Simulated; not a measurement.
**Cost against accuracy in the optics of HgSe**

Settings are changed, step by step, from a base run on HgSe.

Program: an electronic-structure code. Level of theory: DFT, PBE, plane-wave PAW, default files, scalar-relativistic, independent-particle optical response without local fields. Results are calculated unless marked as measured.

**1. The starting structure**

It takes space group F-43m (No. 216, cubic). Conventional cell: a = 6.078 Å, b = 6.078 Å, c = 6.078 Å, α = 90.00°, β = 90.00°, γ = 90.00°. Nearest to Hg lie 4 Se at 2.63 Å. Nearest to Se lie 4 Hg at 2.63 Å. Farther neighbours and most contacts between anions are not listed.

**2. Spectrum**

The spectrum is a sum over vertical transitions between filled and empty bands at the fixed density, so many empty bands are needed.

input.yaml

```yaml
crystal:
  lattice:
    - [0.0, 3.039, 3.039]
    - [3.039, 0.0, 3.039]
    - [3.039, 3.039, 0.0]
  atoms:
    - { symbol: Hg, position: [0.0, 0.0, 0.0] }
    - { symbol: Se, position: [0.75, 0.75, 0.75] }
kpoints:
  mp_grid: { grid: [8, 8, 8] }
scf:
  occupations: { method: fermi_dirac, width: 0.1 }
hamiltonian:
  xc: pbe
  pseudopotentials: { kind: paw }
output:
  optics:
    e_range: [0, 30]
    de: 0.05
    sigma: 0.1
    drude_damping: 0.1
    nscf_kmesh: { grid: [11, 11, 11] }
    bands: auto
```

Started as:

```console
> dft run input.yaml --threads 2 --pin off --max-ram 5120MiB --backend cpu --events-out ev --progress --plain --runs-dir out
```

Numbers of over 12 decimals in the logs are rounded to 6 here.

Output:

```text
[...]
Crystal: 2 atoms, lattice volume = 56.133 Å³
Basis set: ecut = 420 eV, 1067 PW (Γ)
Bands: 22, of which v1, the nominal top of the filled ones, is band 18 counted from 1 (17 counted from 0)
[...]
Space group: F-43m (ITA 216), of the structure as read, at distance tolerance 3.8e-5 Å
k-points: 29 of 512 (time reversal used)
[...]
preconditioner: auto → none  [insulator: Δε(μ)=0.614 eV  Ē_g=11.329 eV  σ=0.100 eV  W_gap=0.85  n_scr=14 (ndim 8)  ℏωp=21.0 eV  f_vac=0.193  D(μ)=0.05/eV (n_scr^D=0)  ε∞_Penn≈4.4]
[...]
SCF 1 converged in 8 iterations: F = -19282.889407 eV  dr2 = 1.12e-12
[...]
SCF converged after 8 iterations
Free energy (F): -19282.889407 eV
[...]
Fermi energy:    9.087181 eV
[...]
(head of the table of spectra)
# intraband_term = drude
# n_periodic_directions = 3
# eps1_interband_at_0(xx yy zz xy xz yz) = 18.688383 18.688383 18.688383 0.000000 -0.000000 0.000000
# eps1_interband_at_0_completed(xx yy zz) = 18.705989 18.705989 18.705989
# k_sum = mesh_cells
# eps2_relative_error = 0.0007
# drude_weight_relative_error = 0.0021
# eps1_interband_at_0_relative_error = 0.0037
# f_sum_interband_n_eff(xx yy zz) = 25.067361 25.067361 25.067361
# f_sum_interband_n_eff_momentum_only(xx yy zz) = 15.295194 15.295194 15.295194
# fermi_ev = 9.104722
# fermi_mp_grid = 11 11 11
# fermi_mp_shift = 0 0 0
# occupation_method = fermi_dirac
# smearing_width_ev = 1e-1
# drude_damping_ev = 1e-1
# drude_plasma_energy_squared_ev2(xx yy zz xy xz yz) = 0.364337 0.364337 0.364337 -0.000000 0.000000 -0.000000
# drude_plasma_energy_ev(xx yy zz) = 0.603604 0.603604 0.603604
# f_sum_intraband_n_eff(xx yy zz) = 0.014832 0.014832 0.014832
# f_sum_n_eff(xx yy zz) = 25.082194 25.082194 25.082194 of n_electrons = 36.000000
```

Wall time 5.1 min (2 threads of Arm Neoverse N1, shared host); peak memory 1.2 GiB; 8.7 min of CPU time.

This step gave:

| Property | Result |
| --- | --- |
| main peak of the optical conductivity above 1 eV, first axis | 6.679 eV |
| centre of weight of the strongest loss peak in the window | 14.69 eV |
| Drude plasma energy, first axis | 0.6036 eV |
| bands summed | 82 |
| spectra valid up to | 56.6349 eV |
| program's estimate of the k-sum error in Im epsilon | 0.07 % |
| electrons in the f-sum | 25.08 |

The Im ε, any direction has structure finer than the step of the table below, so its rows give means over 1 eV, whole bins alone (the curve runs from 0.3 to 30 eV). Peaks (eV: height): 2.1: 11.2, 5.1: 11.5, 6.7: 10.2.

Im ε, any direction against photon energy; means over each step:

```csv
photon energy (eV),"Im ε, any direction"
1,5.38
2,8.67
3,6.79
4,5.13
5,8.26
6,5.57
7,7.40
8,4.15
9,2.73
10,2.06
11,1.35
12,1.22
13,1.30
14,0.822
15,0.702
16,0.744
17,0.498
18,0.840
19,0.911
20,0.628
21,0.599
22,0.499
23,0.500
24,0.432
25,0.475
26,0.522
27,0.443
28,0.489
29,0.468
```

**3. Spin-orbit coupling**

Spin-orbit coupling splits p, d and f bands, most on heavy atoms, and doubles the states to solve for.

This step: DFT, PBE, plane-wave PAW, default files, with spin-orbit coupling, independent-particle optical response without local fields.

input.yaml, the sections that differ from step 2:

```yaml
hamiltonian:
  xc: pbe
  pseudopotentials: { kind: paw_fr }
magnetization:
  noncollinear: true
  spin_orbit: true
output:
  optics:
    e_range: [0, 15]
    de: 0.05
    sigma: 0.1
    drude_damping: 0.1
    nscf_kmesh: { grid: [11, 11, 11] }
    bands: { spectra_wanted_up_to: 15 }
# crystal, kpoints, scf: as in step 2
```

Output:

```text
[...]
Crystal: 2 atoms, lattice volume = 56.133 Å³
Basis set: ecut = 420 eV, 1067 PW (Γ)
Bands: 44, of which v1, the nominal top of the filled ones, is band 36 counted from 1 (35 counted from 0)
[...]
k-points: 29 of 512 (time reversal used)
[...]
SCF 1 converged in 9 iterations: F = -19323.710245 eV  dr2 = 8.62e-12
[...]
SCF converged after 9 iterations
Magnetization: |M| = 0.0000 μB,  M = (+0.0000, +0.0000, +0.0000) μB
[...]
Free energy (F): -19323.710245 eV
[...]
Fermi energy:    9.121904 eV
[...]
(head of the table of spectra)
# intraband_term = drude
# n_periodic_directions = 3
[...]
# eps1_interband_at_0_completed(xx yy zz) = 19.826416 19.826416 19.826416
# k_sum = mesh_cells
# eps2_relative_error = 0.0005
# drude_weight_relative_error = 0.0013
# eps1_interband_at_0_relative_error = 0.0037
# f_sum_interband_n_eff(xx yy zz) = 16.180408 16.180408 16.180408
# f_sum_interband_n_eff_momentum_only(xx yy zz) = 11.926983 11.926983 11.926983
# fermi_ev = 9.132481
# fermi_mp_grid = 11 11 11
# fermi_mp_shift = 0 0 0
# occupation_method = fermi_dirac
# smearing_width_ev = 1e-1
# drude_damping_ev = 1e-1
[...]
# drude_plasma_energy_ev(xx yy zz) = 0.580151 0.580151 0.580151
# f_sum_intraband_n_eff(xx yy zz) = 0.013702 0.013702 0.013702
# f_sum_n_eff(xx yy zz) = 16.194110 16.194110 16.194110 of n_electrons = 36.000000
```

Run time: 24 min. Hardware: 2 threads; peak memory 1.6 GiB.

Read-outs, printed or worked out from the files:

```
main peak of the optical conductivity above 1 eV, first axis : 6.635 eV
Drude plasma energy, first axis                              : 0.5802 eV
bands summed                                                 : 80
spectra valid up to                                          : 26.16 eV
program's estimate of the k-sum error in Im epsilon          : 0.05 %
electrons in the f-sum                                       : 16.19
```

The runs together. Table of Im ε by photon energy; read off at these points:

```
photon energy (eV)  base run  spin-orbit coupling
               1.0      5.28                 5.47
               2.0      9.19                 9.63
               2.2      11.1                 10.6
               3.0      6.60                 6.50
               4.0      5.01                 4.93
               5.0      10.9                 10.6
               6.0      5.11                 5.42
               6.6      9.56                 9.63
               7.0      6.44                 5.41
               8.0      4.17                 4.44
               9.0      2.75                 2.50
              10.0      2.03                 1.87
              11.0      1.50                 1.57
              12.0      1.13                 1.29
              13.0      1.26                 1.06
              14.0     0.834                0.914
              15.0     0.665                0.770
              16.0     0.738                    -
              17.0     0.429                    -
              18.0     0.883                    -
              19.0     0.952                    -
              20.0     0.595                    -
              21.0     0.598                    -
              22.0     0.450                    -
              23.0     0.478                    -
              24.0     0.443                    -
              25.0     0.499                    -
              26.0     0.547                    -
              27.0     0.409                    -
              28.0     0.489                    -
              29.0     0.477                    -
              30.0     0.531                    -
```

The conductivity's main peak above 1 eV goes from 6.68 to 6.63 eV and the Drude plasma energy along the first axis goes from 0.604 to 0.580 eV, at 4.6 times the base run's time.

**4. A changed input**

In this try the input is made faulty on purpose, to show what that does.

This step: DFT, PBE, plane-wave PAW, default files, scalar-relativistic, independent-particle optical response without local fields.

input.yaml, the sections that differ from step 3:

```yaml
scf:
  occupations: { method: fermi_dirac, width: 0.1 }
  max_iter: 60
hamiltonian:
  xc: pbe
  pseudopotentials: { kind: paw }
output:
  optics:
    e_range: [0, 30]
    de: 0.05
    sigma: 0.1
    drude_damping: 0.1
    nscf_kmesh: { grid: [11, 11, 11] }
    bands: auto
    NEDOS: 2000
# crystal, kpoints: as in step 3
# magnetization: removed
```

Output:

```text
Error: YAML parse error: error: line 25 column 5: unknown field `NEDOS`, expected one of e_range, de, sigma, scheme, scissors, drude_damping, nscf_kmesh, kdotp_interpolation, bands, direct_gap_floor, off_mesh_gap_check, smearing_carriers
  --> <input>:25:5
   |
23 |     nscf_kmesh: { grid: [11, 11, 11] }
24 |     bands: auto
25 |     NEDOS: 2000
   |     ^ unknown field `NEDOS`, expected one of e_range, de, sigma, scheme, scissors, drude_damping, nscf_kmesh, kdotp_interpolation, bands, direct_gap_floor, off_mesh_gap_check, smearing_carriers
```

Run time: 0.02 s. Hardware: 2 threads; peak memory 0.09 GiB.

The run ended with an error.

The program's message: “Error: YAML parse error: error: line 25 column 5: unknown field `NEDOS`, expected one of e_range, de, sigma, scheme, scissors, drude_damping, nscf_kmesh, kdotp_interpolation, bands, direct_gap_floor, …”

The change that led to it: output.optics.NEDOS = 2000.

The cure is to go back to the base run's input.

**5. Volume, +4 %**

How does the response follow a deformation of the cell?

input.yaml: that of step 4 with these lines changed.

```diff
@@ -2,5 +2,5 @@
   lattice:
-    - [0.0, 3.039, 3.039]
-    - [3.039, 0.0, 3.039]
-    - [3.039, 3.039, 0.0]
+    - [0.0, 3.0789914282, 3.0789914282]
+    - [3.0789914282, 0.0, 3.0789914282]
+    - [3.0789914282, 3.0789914282, 0.0]
   atoms:
@@ -12,3 +12,2 @@
   occupations: { method: fermi_dirac, width: 0.1 }
-  max_iter: 60
 hamiltonian:
@@ -24,2 +23 @@
     bands: auto
-    NEDOS: 2000
```

Output:

```text
[...]
Crystal: 2 atoms, lattice volume = 58.379 Å³
Basis set: ecut = 420 eV, 1139 PW (Γ)
Bands: 22, of which v1, the nominal top of the filled ones, is band 18 counted from 1 (17 counted from 0)
[...]
k-points: 29 of 512 (time reversal used)
[...]
SCF 1 converged in 9 iterations: F = -19282.938621 eV  dr2 = 2.19e-12
[...]
SCF converged after 9 iterations
Free energy (F): -19282.938621 eV
[...]
Fermi energy:    8.448822 eV
[...]
(head of the table of spectra)
# intraband_term = drude
# n_periodic_directions = 3
[...]
# eps1_interband_at_0_completed(xx yy zz) = 18.947877 18.947877 18.947877
# k_sum = mesh_cells
# eps2_relative_error = 0.0007
# drude_weight_relative_error = 0.0019
# eps1_interband_at_0_relative_error = 0.0037
# f_sum_interband_n_eff(xx yy zz) = 25.146272 25.146272 25.146272
# f_sum_interband_n_eff_momentum_only(xx yy zz) = 15.325951 15.325951 15.325951
# fermi_ev = 8.459638
# fermi_mp_grid = 11 11 11
# fermi_mp_shift = 0 0 0
# occupation_method = fermi_dirac
# smearing_width_ev = 1e-1
# drude_damping_ev = 1e-1
[...]
# drude_plasma_energy_ev(xx yy zz) = 0.613553 0.613553 0.613553
# f_sum_intraband_n_eff(xx yy zz) = 0.015938 0.015938 0.015938
# f_sum_n_eff(xx yy zz) = 25.162210 25.162210 25.162210 of n_electrons = 36.000000
```

The job ended after 5.1 min (2 threads; peak memory 1.3 GiB; 9.5 min of CPU time).

Read-outs, printed or worked out from the files:

- main peak of the optical conductivity above 1 eV, first axis: 6.640 eV
- centre of weight of the strongest loss peak in the window: 14.42 eV
- Drude plasma energy, first axis: 0.6136 eV
- bands summed: 85
- spectra valid up to: 56.3928 eV
- program's estimate of the k-sum error in Im epsilon: 0.07 %
- electrons in the f-sum: 25.16

The atoms keep their fractional positions in the strained cell; they aren't relaxed.

The Im ε has structure finer than the step of the table below, so its rows give means over 1 eV, whole bins alone (the curve runs from 0.3 to 30 eV). Peaks (eV: height): base run 2.1: 11.2, 5.1: 11.5, 6.7: 10.2; volume, +4 % 2.1: 11.6, 5.0: 8.82, 6.7: 9.74.

The runs together. The Im ε by photon energy; means over each step:

```csv
photon energy (eV),base run,"volume, +4 %"
1,5.38,5.60
2,8.67,9.15
3,6.79,6.70
4,5.13,5.27
5,8.26,7.49
6,5.57,5.26
7,7.40,7.14
8,4.15,3.98
9,2.73,2.65
10,2.06,1.72
11,1.35,1.32
12,1.22,1.19
13,1.30,1.18
14,0.822,0.791
15,0.702,0.728
16,0.744,0.646
17,0.498,0.504
18,0.840,0.886
19,0.911,0.835
20,0.628,0.561
21,0.599,0.569
22,0.499,0.482
23,0.500,0.465
24,0.432,0.396
25,0.475,0.483
26,0.522,0.488
27,0.443,0.449
28,0.489,0.469
29,0.468,0.488
```

The conductivity's main peak above 1 eV goes from 6.68 to 6.64 eV, the Drude plasma energy along the first axis goes from 0.604 to 0.614 eV and the centre of weight of the strongest loss peak goes from 14.7 to 14.4 eV, at about the same cost.

**6. Sum at the mesh points, shifted, 11×11×11**

Without k·p interpolation the sum runs over the mesh points alone, as most programs do it; it is cheaper and noisier.

input.yaml, the sections that differ from step 5:

```yaml
crystal:
  lattice:
    - [0.0, 3.039, 3.039]
    - [3.039, 0.0, 3.039]
    - [3.039, 3.039, 0.0]
  atoms:
    - { symbol: Hg, position: [0.0, 0.0, 0.0] }
    - { symbol: Se, position: [0.75, 0.75, 0.75] }
output:
  optics:
    e_range: [0, 30]
    de: 0.05
    sigma: 0.1
    drude_damping: 0.1
    nscf_kmesh: { grid: [11, 11, 11], shift: [0.5, 0.5, 0.5] }
    kdotp_interpolation: "off"
    bands: auto
# kpoints, scf, hamiltonian: as in step 5
```

Output:

```text
[...]
Crystal: 2 atoms, lattice volume = 56.133 Å³
Basis set: ecut = 420 eV, 1067 PW (Γ)
Bands: 22, of which v1, the nominal top of the filled ones, is band 18 counted from 1 (17 counted from 0)
[...]
k-points: 29 of 512 (time reversal used)
[...]
SCF 1 converged in 8 iterations: F = -19282.889407 eV  dr2 = 1.12e-12
[...]
SCF converged after 8 iterations
Free energy (F): -19282.889407 eV
[...]
Fermi energy:    9.087181 eV
[...]
(head of the table of spectra)
# intraband_term = drude
# n_periodic_directions = 3
[...]
# eps1_interband_at_0_completed(xx yy zz) = 21.637628 21.637628 21.637628
# k_sum = mesh_points (output.optics.kdotp_interpolation: off)
# f_sum_interband_n_eff(xx yy zz) = 25.051463 25.051463 25.051463
# f_sum_interband_n_eff_momentum_only(xx yy zz) = 15.297827 15.297827 15.297827
# fermi_ev = 9.103937
# fermi_mp_grid = 11 11 11
# fermi_mp_shift = 1 1 1
# occupation_method = fermi_dirac
# smearing_width_ev = 1e-1
# intraband_participation_number = 15.862800 of 1331 mesh points
# intraband_mesh_spread = 2.769230
# drude_damping_ev = 1e-1
[...]
# drude_plasma_energy_ev(xx yy zz) = 0.561419 0.561419 0.561419
# intraband_mesh_error_estimate(xx yy zz lowest highest) = -0.185198 -0.185198 -0.185198 -0.185198 -0.185198
# f_sum_intraband_n_eff(xx yy zz) = 0.012832 0.012832 0.012832
# f_sum_n_eff(xx yy zz) = 25.064387 25.064387 25.064387 of n_electrons = 36.000000
```

Run time: 1.8 min. Hardware: 2 threads; peak memory 0.79 GiB; 3.4 min of CPU time.

Numbers from this step:

* centre of weight of the strongest loss peak in the window: 14.79 eV
* Drude plasma energy, first axis: 0.5614 eV
* bands summed: 82
* spectra valid up to: 56.7479 eV
* electrons in the f-sum: 25.06

The sum runs over mesh points 0.16 Å⁻¹ apart with no interpolation, so peaks are partly noise of the mesh, and the Drude plasma energy, a sum over the Fermi surface, isn't converged.

(Part 1 of 2 ends here.)

[Logs are printed without paths, hosts, clocks, repeated set-up lines and the standing remarks that a program may print on its own settings, such as how far it seeks lower states.]

[Hosts, paths, dates, database ids (printed as entryN), source tags and the programs' standing remarks are cut or masked in the printed files.]
